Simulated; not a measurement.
## Moving the knobs of a GW run on ZnHOF (Pnma)

Aim: change settings of a G0W0 run on ZnHOF (Pnma) and see what moves.

Main program and level: unnamed code; G0W0 on PBE, plane waves, PAW; PAW set soft_1.

**1. The structure**

The structure is orthorhombic, space group Pnma (No. 62). Conventional cell: a = 10.228 Å, b = 3.112 Å, c = 4.716 Å, α = 90.00°, β = 90.00°, γ = 90.00°. Nearest to Zn lie 3 O at 2.03 to 2.09 Å and 3 F at 2.10 to 2.14 Å. Nearest to H lie 1 O at 0.98 Å. O has 1 H at 0.98 Å and 3 Zn at 2.03 to 2.09 Å nearest. Nearest to F lie 1 H at 1.77 Å and 3 Zn at 2.10 to 2.14 Å. Farther neighbours and most contacts between anions are not listed.

Structure file:

```cif
data_structure
_symmetry_space_group_name_H-M 'Pnma'
_symmetry_Int_Tables_number 62
_cell_length_a 10.2280
_cell_length_b 3.1125
_cell_length_c 4.7165
_cell_angle_alpha 90.000
_cell_angle_beta 90.000
_cell_angle_gamma 90.000
_cell_volume 150.15
loop_
_atom_site_label
_atom_site_type_symbol
_atom_site_symmetry_multiplicity
_atom_site_Wyckoff_symbol
_atom_site_fract_x
_atom_site_fract_y
_atom_site_fract_z
_atom_site_occupancy
Zn1 Zn 4 c 0.12822 0.75000 0.52491 1
H1 H 4 c 0.91412 0.75000 0.90377 1
O1 O 4 c 0.44185 0.75000 0.79516 1
F1 F 4 c 0.19357 0.25000 0.80195 1
```

Geometry: measured cell, ions relaxed with PBE. The runs that relaxed it are not among those shown.

**2. The base run: 2×4×2 mesh, 320 empty bands, screening to 96 eV, PAW set soft_1 files**

Now the one-shot GW correction: screening in the RPA, then the self-energy of the levels asked for. This step takes PAW set soft_1 files.

input.yaml

```yaml
crystal:
  lattice:
    - [10.228, 0.0, 0.0]
    - [0.0, 3.1125, 0.0]
    - [0.0, 0.0, 4.7165]
  atoms:
    - { symbol: Zn, position: [0.1282184739, 0.75, 0.524912331] }
    - { symbol: Zn, position: [0.3717815261, 0.25, 0.024912331] }
    - { symbol: Zn, position: [0.6282184739, 0.75, 0.975087669] }
    - { symbol: Zn, position: [0.8717815261, 0.25, 0.475087669] }
    - { symbol: H, position: [0.9141167078, 0.75, 0.9037693427] }
    - { symbol: H, position: [0.5858832922, 0.25, 0.4037693427] }
    - { symbol: H, position: [0.4141167078, 0.75, 0.5962306573] }
    - { symbol: H, position: [0.0858832922, 0.25, 0.0962306573] }
    - { symbol: O, position: [0.4418459365, 0.75, 0.795157278] }
    - { symbol: O, position: [0.0581540635, 0.25, 0.295157278] }
    - { symbol: O, position: [0.9418459365, 0.75, 0.704842722] }
    - { symbol: O, position: [0.5581540635, 0.25, 0.204842722] }
    - { symbol: F, position: [0.1935687898, 0.25, 0.8019459431] }
    - { symbol: F, position: [0.3064312102, 0.75, 0.3019459431] }
    - { symbol: F, position: [0.6935687898, 0.25, 0.6980540569] }
    - { symbol: F, position: [0.8064312102, 0.75, 0.1980540569] }
kpoints:
  mp_grid: { grid: [2, 4, 2] }
hamiltonian:
  xc: pbe
  pseudopotentials: { kind: paw, paw: { folder: soft_1 } }
scf:
  occupations: { method: fixed }
gw:
  n_empty_bands: 320
  ecut_chi: 96
  qp_bands: [v4, c4]
  qp_kpoints: band_edges
  screening: { model: contour_deformation }
```

The run is started by

```bash
dft run input.yaml --threads 2 --pin off --max-ram 92160MiB --backend cuda --events-out ev --progress --plain --runs-dir out --devices 1 --max-vram 13GiB
```

Numbers of over 12 decimals in the logs are rounded to 6 here.

The program printed:

```text
GPUs: using 1 of 1 available (devices: 1).
Engine: dft, x86_64-unknown-linux-gnu
Pseudopotentials: kind: paw
Pseudopotential: Zn, paw, valence charge 12, recommended cutoff 420 eV (normal), soft_1/Zn.paw
Pseudopotential: H, paw, valence charge 1, recommended cutoff 420 eV (normal), soft_1/H.paw
Pseudopotential: O, paw, valence charge 6, recommended cutoff 420 eV (normal), soft_1/O.paw
Pseudopotential: F, paw, valence charge 7, recommended cutoff 420 eV (normal), soft_1/F.paw
Functional definition: PBE
  parameter kappa = 0.804
  parameter beta = 0.066725
  exchange = pbe_x(kappa = kappa, mu = beta*pi^2/3)
  correlation = pbe_c(beta = beta)
device memory: the entry about to start is reckoned to put 2.2 GiB on a device that reports 44.7 GiB free (of which the cap on the GPU budget leaves the run 13.0 GiB)
GPU FFT provider: cuFFT
GPU libraries: cuBLAS 13.8.2, cuFFT 12.4.0, cuSOLVER 12.3.4
Crystal: 16 atoms, lattice volume = 150.148 Å³
Basis set: ecut = 420 eV, 2935 PW (Γ)
Bands: 68, of which v1, the nominal top of the filled ones, is band 52 counted from 1 (51 counted from 0)
Symmetry: 8 space group operations
Space group: Pnma (ITA 62), of the structure as read, at distance tolerance 5.3e-5 Å
k-points: 12 of 16
Non-local potential: Zn, projectors of the file, l = 0: 2, l = 1: 2, l = 2: 3, l = 3: 1
Non-local potential: H, projectors of the file, l = 0: 2, l = 1: 1
Non-local potential: O, projectors of the file, l = 0: 2, l = 1: 2, l = 2: 1
Non-local potential: F, projectors of the file, l = 0: 2, l = 1: 2, l = 2: 1
PAW form: soft (Blöchl's): semilocal exchange-correlation on the pseudo side does not see the compensation charge
PAW one-centre angular grid: Zn, 590 points (default); XC on 64 Gauss nodes
PAW one-centre angular grid: H, 110 points (default); XC on 64 Gauss nodes
PAW one-centre angular grid: O, 110 points (default); XC on 64 Gauss nodes
PAW one-centre angular grid: F, 110 points (default); XC on 64 Gauss nodes
Initial density: superposition of atomic densities (chi_scale 0.1, normalization cell, long waves kept (reshape's long-wave potential 0.28 eV rms))
Initial wavefunctions: pseudopotential atomic-orbital guess
GPU buffer pool allocated for 55296 grid points (all kernels)
GPU transforms: local potential and band sums: pruned to the plane-wave sphere, on 72×24×32
Functional: x = pbe(κ = 0.804, μ = 0.219515), c = pbe(β = 0.066725)
SCF iter   1: F=—  HF=-18867.513302 eV  |F-HF|=—  |Δ(HF+E_count)|=         —  Δρ=2.35e-1  dr2=6.94e1  ethr=3.10e-3  ⟨swp⟩=4.3  Hψ=3205  notcnv=0  defer=159
preconditioner: auto → Resta (q_TF=auto, 2.566 Å⁻¹)  ε∞=4.1  [insulator: Δε(μ)=1.175 eV  Ē_g=17.693 eV  n_scr=44 (ndim 8)  ℏωp=30.9 eV  f_vac=0.015  ε∞_Penn≈4.1]
[...]
E_band       = -160.074381
  E_kinetic    = 2106.014862
  E_local      = -12072.955738  (includes V_loc(G=0)·N_el)
  E_nonlocal   = 3877.960143
  E_hartree    = 4556.078729
  E_xc         = -937.586988
  E_vxc        = -1002.673433  (∫ρ·V_xc dr)
  E_paw        = -9085.319892  (= ΣΔE_a)
  E_vpaw       = -2180.576500  (= ΣTr[D̂ρ^β])
  E_aug_tail   = 0.001057  (compensation charges beyond the density's cutoff)
  E_ewald      = -7291.552151
  E_smearing   = -0.000000  (= −TS)
  E_closure    = 0.000000  (closes the sum)
  Σ components = -18847.359979   (vs F -18847.359979, Δ=0.00e0)
--- Band table (eV; the first three rows and the last of 12) ---
  k-point 0: bands = [... 48 lower, 4.1827, 4.3492, 4.6112, 4.6816, 7.4083, 9.7266, 10.1340, 12.1431, ... 12 higher]
  k-point 1: bands = [... 48 lower, 4.2389, 4.2389, 4.4904, 4.4904, 9.8498, 9.8498, 10.9661, 10.9661, ... 12 higher]
  k-point 2: bands = [... 48 lower, 3.8215, 3.8989, 3.9058, 3.9939, 9.2111, 10.6141, 11.2544, 12.5981, ... 12 higher]
  k-point 11: bands = [... 48 lower, 3.9721, 3.9721, 3.9721, 3.9721, 11.9618, 11.9618, 11.9618, 11.9618, ... 12 higher]
--- G₀W₀: contour deformation, 6 samples at zero and on the imaginary axis and 1 off it, 16 q-points, 320 empty bands' worth ---
  eigenvalues of the whole cell's RPA ε∞ on this k-mesh (on a slab, of 1 + 4πα/V) = 2.7507, 2.9065, 2.9713; static W/v taken at q = 0 is 0.352327
  gw.qp_kpoints: band_edges: 8 of 12 stored k-points solved, in 1 pass; an edge of the gap read off the rows below is read off those points alone
    valence top: of the k-points left out ik 3 came nearest to being solved in a further pass, in band 52 (counted from 1, as in the quasiparticle table): it holds the edge there only if its correction is more favourable than any solved in that band by at least 0.548 eV; those differ by 0.249 eV
    conduction bottom: of the k-points left out ik 2 came nearest to being solved in a further pass, in band 53 (counted from 1, as in the quasiparticle table): it holds the edge there only if its correction is more favourable than any solved in that band by at least 1.803 eV; those differ by 0.754 eV
    ik  band        ε_KS         Σx   Σc(E_QP)       V_xc       Z   E_QP_lin       E_QP  E_QP is
     0    49      4.1827   -36.2311     5.7940   -28.6977  0.7825     2.3999     2.4433  root
     0    50      4.3492   -35.4890     5.7048   -28.0986  0.7822     2.6229     2.6636  root
     0    51      4.6112   -33.4087     5.3611   -26.5375  0.7827     3.0698     3.1010  root
     0    52      4.6816   -33.4105     5.3467   -26.5793  0.7829     3.1675     3.1972  root
     0    53      7.4083    -9.5248    -3.5475   -14.0945  0.8489     8.4382     8.4306  root
     0    54      9.7266   -11.6598    -3.5080   -16.5566  0.8259    11.1348    11.1154  root
     0    55     10.1340   -11.6463    -3.5963   -16.6252  0.8286    11.5362    11.5165  root
     0    56     12.1431   -10.3579    -4.1673   -16.1192  0.8227    13.7690    13.7371  root
[...]
11    53     11.9618   -11.3199    -4.2256   -17.3100  0.8221    13.7663    13.7263  root
    11    54     11.9618   -11.3199    -4.2256   -17.3100  0.8221    13.7663    13.7263  root
    11    55     11.9618   -11.3199    -4.2256   -17.3100  0.8221    13.7663    13.7263  root
    11    56     11.9618   -11.3199    -4.2256   -17.3100  0.8221    13.7663    13.7263  root
[key lines of the parts left out:]
SCF converged after 11 iterations
Free energy (F): -18847.359979 eV
Fermi energy:    4.681566 eV
```

Wall time 15 s (1 × NVIDIA H100 80GB HBM3 (shared by 6 runs) with 2 threads of AMD EPYC 7R13 (Zen 3), shared host); peak memory 1.5 GiB; 22 s of CPU time.

This step gave:

```
bands summed                                 : 372
RPA ε∞ on this mesh (eigenvalues)            : 2.751, 2.906, 2.971
plane waves in the screening matrix          : 335
q-points in the mesh                         : 16
G0W0 gap on the mesh                         : 5.233 eV
k of the valence top                         : 0, 0, 0
k of the conduction bottom                   : 0, 0, 0
starting gap on the mesh                     : 2.727 eV
Z at the valence top                         : 0.7829
Z at the conduction bottom                   : 0.8489
least direct G0W0 gap on the computed points : 5.233 eV
```

The gap on the mesh goes from 2.73 eV to 5.23 eV, a correction of +2.51 eV. Between the two edge states, bare exchange in place of the xc potential would open the gap by 11.40 eV, and correlation takes back 8.89 eV.

**3. Variant: low screening cutoff**

input.yaml: that of step 2 with these lines changed.

```diff
@@ -30,4 +30,4 @@
 gw:
-  n_empty_bands: 320
-  ecut_chi: 96
+  n_empty_bands: 448
+  ecut_chi: 25
   qp_bands: [v4, c4]
```

The program printed:

```text
GPUs: using 1 of 1 available (devices: 1).
[...]
GPU FFT provider: cuFFT
GPU libraries: cuBLAS 13.8.2, cuFFT 12.4.0, cuSOLVER 12.3.4
Crystal: 16 atoms, lattice volume = 150.148 Å³
Basis set: ecut = 420 eV, 2935 PW (Γ)
Bands: 68, of which v1, the nominal top of the filled ones, is band 52 counted from 1 (51 counted from 0)
[... 1 set-up line as in the run before ...]
[...]
k-points: 12 of 16
[...]
GPU buffer pool allocated for 55296 grid points (all kernels)
[...]
SCF iter   1: F=—  HF=-18867.513302 eV  |F-HF|=—  |Δ(HF+E_count)|=         —  Δρ=2.35e-1  dr2=6.94e1  ethr=3.10e-3  ⟨swp⟩=4.3  Hψ=3205  notcnv=0  defer=159
[...]
SCF iter  11: F=-18847.359979 eV  HF=-18847.359979 eV  |F-HF|=2.38e-8  |Δ(HF+E_count)|=   5.26e-7  Δρ=3.00e-6  dr2=1.40e-8  ethr=9.62e-11  ⟨swp⟩=11.0  Hψ=3937  notcnv=0
SCF 1 converged in 11 iterations: F = -18847.359979 eV  dr2 = 1.40e-8
[...]
NSCF: frozen V_eff on 12 k-points
[...]
G₀W₀ screening: q 1/12
[... further progress lines ...]
SCF converged after 11 iterations
Free energy (F): -18847.359979 eV
[...]
Internal energy: -18847.359979 eV  (E = F + TS)
E sigma→0 (E₀):  -18847.359979 eV
Fermi energy:    4.681566 eV
[...]
--- Band table (eV; the first three rows and the last of 12) ---
  k-point 0: bands = [... 48 lower, 4.1827, 4.3492, 4.6112, 4.6816, 7.4083, 9.7266, 10.1340, 12.1431, ... 12 higher]
  k-point 1: bands = [... 48 lower, 4.2389, 4.2389, 4.4904, 4.4904, 9.8498, 9.8498, 10.9661, 10.9661, ... 12 higher]
[...]
0    52      4.6816   -33.4105     4.5516   -26.5793  0.8164     2.3169     2.4021  root
     0    53      7.4083    -9.5248    -3.6101   -14.0945  0.8580     8.3748     8.3679  root
     0    54      9.7266   -11.6598    -3.5859   -16.5566  0.8415    11.0560    11.0376  root
     0    55     10.1340   -11.6463    -3.7750   -16.6252  0.8433    11.3527    11.3378  root
     0    56     12.1431   -10.3579    -4.1564   -16.1192  0.8364    13.7806    13.7480  root
     1    49      4.2389   -35.0230     4.7921   -27.6735  0.8149     1.5477     1.6816  root ?
     1    50      4.2389   -35.0230     4.7921   -27.6735  0.8149     1.5477     1.6816  root ?
     1    51      4.4904   -33.1665     4.5923   -26.2662  0.8149     2.0906     2.1824  root
     1    52      4.4904   -33.1665     4.5923   -26.2662  0.8149     2.0906     2.1824  root
[...]
4    49      3.5107   -32.7753     4.7579   -25.5666  0.8082     0.9417     1.0599  root ?
     4    50      3.5107   -32.7753     4.7579   -25.5666  0.8082     0.9417     1.0599  root ?
     4    51      4.1919   -35.1304     4.7531   -27.7918  0.8162     1.4712     1.6065  root ?
     4    52      4.1919   -35.1304     4.7531   -27.7918  0.8162     1.4712     1.6065  root ?
[...]
11    49      3.9721   -35.2855     4.8348   -27.8006  0.8146     1.1653     1.3220  root ?
    11    50      3.9721   -35.2855     4.8348   -27.8006  0.8146     1.1653     1.3220  root ?
    11    51      3.9721   -35.2855     4.8348   -27.8006  0.8146     1.1653     1.3220  root ?
    11    52      3.9721   -35.2855     4.8348   -27.8006  0.8146     1.1653     1.3220  root ?
    11    53     11.9618   -11.3199    -4.1707   -17.3100  0.8372    13.8241    13.7812  root
    11    54     11.9618   -11.3199    -4.1707   -17.3100  0.8372    13.8241    13.7812  root
    11    55     11.9618   -11.3199    -4.1707   -17.3100  0.8372    13.8241    13.7812  root
    11    56     11.9618   -11.3199    -4.1707   -17.3100  0.8372    13.8241    13.7812  root
```

The job ended after 10 s (1 × NVIDIA H100 80GB HBM3 (shared by 6 runs) with 2 threads; peak memory 1.5 GiB; 16 s of CPU time).

Against the base:

```tsv
setting	base	variant
empty bands	320	448
screening cutoff (eV)	96	25
```

```tsv
quantity	variant	base
starting gap on the mesh	2.727	2.727
G0W0 gap on the mesh	5.966	5.233
least direct G0W0 gap on the computed points	5.966	5.233
Z at the valence top	0.816	0.783
Z at the conduction bottom	0.858	0.849
```

**4. Variant: coarser q mesh**

input.yaml: that of step 3 with these lines changed.

```diff
@@ -30,4 +30,4 @@
 gw:
-  n_empty_bands: 448
-  ecut_chi: 25
+  n_empty_bands: 340
+  ecut_chi: 100
   qp_bands: [v4, c4]
@@ -35 +35,2 @@
   screening: { model: contour_deformation }
+  q_mesh: [1, 2, 1]
```

The program printed:

```text
GPUs: using 1 of 1 available (devices: 1).
[...]
GPU FFT provider: cuFFT
GPU libraries: cuBLAS 13.8.2, cuFFT 12.4.0, cuSOLVER 12.3.4
Crystal: 16 atoms, lattice volume = 150.148 Å³
Basis set: ecut = 420 eV, 2935 PW (Γ)
Bands: 68, of which v1, the nominal top of the filled ones, is band 52 counted from 1 (51 counted from 0)
[... 1 set-up line as in the run before ...]
[...]
k-points: 12 of 16
[...]
GPU buffer pool allocated for 55296 grid points (all kernels)
[...]
SCF iter   1: F=—  HF=-18867.513302 eV  |F-HF|=—  |Δ(HF+E_count)|=         —  Δρ=2.35e-1  dr2=6.94e1  ethr=3.10e-3  ⟨swp⟩=4.3  Hψ=3205  notcnv=0  defer=159
[...]
SCF iter  11: F=-18847.359979 eV  HF=-18847.359979 eV  |F-HF|=2.38e-8  |Δ(HF+E_count)|=   5.26e-7  Δρ=3.00e-6  dr2=1.40e-8  ethr=9.62e-11  ⟨swp⟩=11.0  Hψ=3937  notcnv=0
SCF 1 converged in 11 iterations: F = -18847.359979 eV  dr2 = 1.40e-8
[...]
G₀W₀ screening: q 1/2
[... further progress lines ...]
SCF converged after 11 iterations
Free energy (F): -18847.359979 eV
[...]
Internal energy: -18847.359979 eV  (E = F + TS)
E sigma→0 (E₀):  -18847.359979 eV
Fermi energy:    4.681566 eV
[...]
--- Band table (eV; the first three rows and the last of 12) ---
  k-point 0: bands = [... 48 lower, 4.1827, 4.3492, 4.6112, 4.6816, 7.4083, 9.7266, 10.1340, 12.1431, ... 12 higher]
  k-point 1: bands = [... 48 lower, 4.2389, 4.2389, 4.4904, 4.4904, 9.8498, 9.8498, 10.9661, 10.9661, ... 12 higher]
  k-point 2: bands = [... 48 lower, 3.8215, 3.8989, 3.9058, 3.9939, 9.2111, 10.6141, 11.2544, 12.5981, ... 12 higher]
  k-point 11: bands = [... 48 lower, 3.9721, 3.9721, 3.9721, 3.9721, 11.9618, 11.9618, 11.9618, 11.9618, ... 12 higher]
[...]
0    49      4.1827   -36.1915     5.7712   -28.6977  0.7816     2.4155     2.4601  root
     0    50      4.3492   -35.8881     6.0212   -28.0986  0.7758     2.5283     2.5810  root
     0    51      4.6112   -33.8833     5.7307   -26.5375  0.7758     2.9542     2.9961  root
     0    52      4.6816   -33.8895     5.7168   -26.5793  0.7761     3.0481     3.0882  root
     0    53      7.4083    -9.2349    -3.8134   -14.0945  0.8405     8.4646     8.4545  root
     0    54      9.7266   -11.3954    -3.7776   -16.5566  0.8166    11.1326    11.1101  root
     0    55     10.1340   -11.3819    -3.8525   -16.6252  0.8234    11.5569    11.5248  root
     0    56     12.1431   -10.1652    -4.3897   -16.1192  0.8126    13.7423    13.7074  root
[...]
11    53     11.9618   -11.2674    -4.3276   -17.3100  0.8186    13.7163    13.6767  root
    11    54     11.9618   -11.2674    -4.3276   -17.3100  0.8186    13.7163    13.6767  root
    11    55     11.9618   -11.2674    -4.3276   -17.3100  0.8186    13.7163    13.6767  root
    11    56     11.9618   -11.2674    -4.3276   -17.3100  0.8186    13.7163    13.6767  root
```

Run time: 5 s. Hardware: 1 × NVIDIA H100 80GB HBM3 (shared by 6 runs) with 2 threads; peak memory 1.4 GiB; 7.3 s of CPU time.

Against the base:

```tsv
setting	base	variant
empty bands	320	340
screening cutoff (eV)	96	100
q mesh	-	[1, 2, 1]
```

```tsv
quantity	variant	base
starting gap on the mesh	2.727	2.727
G0W0 gap on the mesh	5.366	5.233
least direct G0W0 gap on the computed points	5.366	5.233
Z at the valence top	0.776	0.783
Z at the conduction bottom	0.840	0.849
```

**5. Results**

| Property | Result |
| --- | --- |
| base | 5.23 eV, 15 s |
| low screening cutoff | 5.97 eV, 10 s |
| coarser q mesh | 5.37 eV, 5 s |

In words: Low screening cutoff: the gap moves by +0.73 eV; such settings are too crude to quote. The variant differs from the base in empty bands and screening cutoff together, so the change can't be laid to one of them. Coarser q mesh: the gap moves by +0.13 eV and the time by a factor of 0.34; such settings are too crude to quote. The variant differs from the base in empty bands, screening cutoff and q mesh together, so the change can't be laid to one of them. All runs here use a coarse mesh and modest cutoffs; they test settings and are not final values. The 2×4×2 mesh is coarse for this cell (its supercell is 9 Å along the shortest edge). The RPA ε∞ on it, from the PBE start, is 2.75, 2.91 and 2.97; such meshes misread the long-range screening, most where the gap is narrow. A d shell, filled or nearly so, lies near the gap. One-shot GW converges very slowly in bands there, not always from below, and on a semilocal start the gap tends to come out low; starts rich in exact exchange can overshoot instead.

[Paths, hosts, dates, memory and timing lines, banners, echoed tables and standing remarks are left out of the program output.]

[Logs are printed without paths, hosts, clocks, repeated set-up lines and the standing remarks that a program may print on its own settings, such as how far it seeks lower states.]

[Runs of the session that timed out or met a known fault of the program may be left out.]

[Cells called generated may have been cut or substituted from an entry of the Crystallography Open Database or the Materials Project.]

[Hosts, paths, dates, database ids (printed as entryN), source tags and the programs' standing remarks are cut or masked in the printed files.]
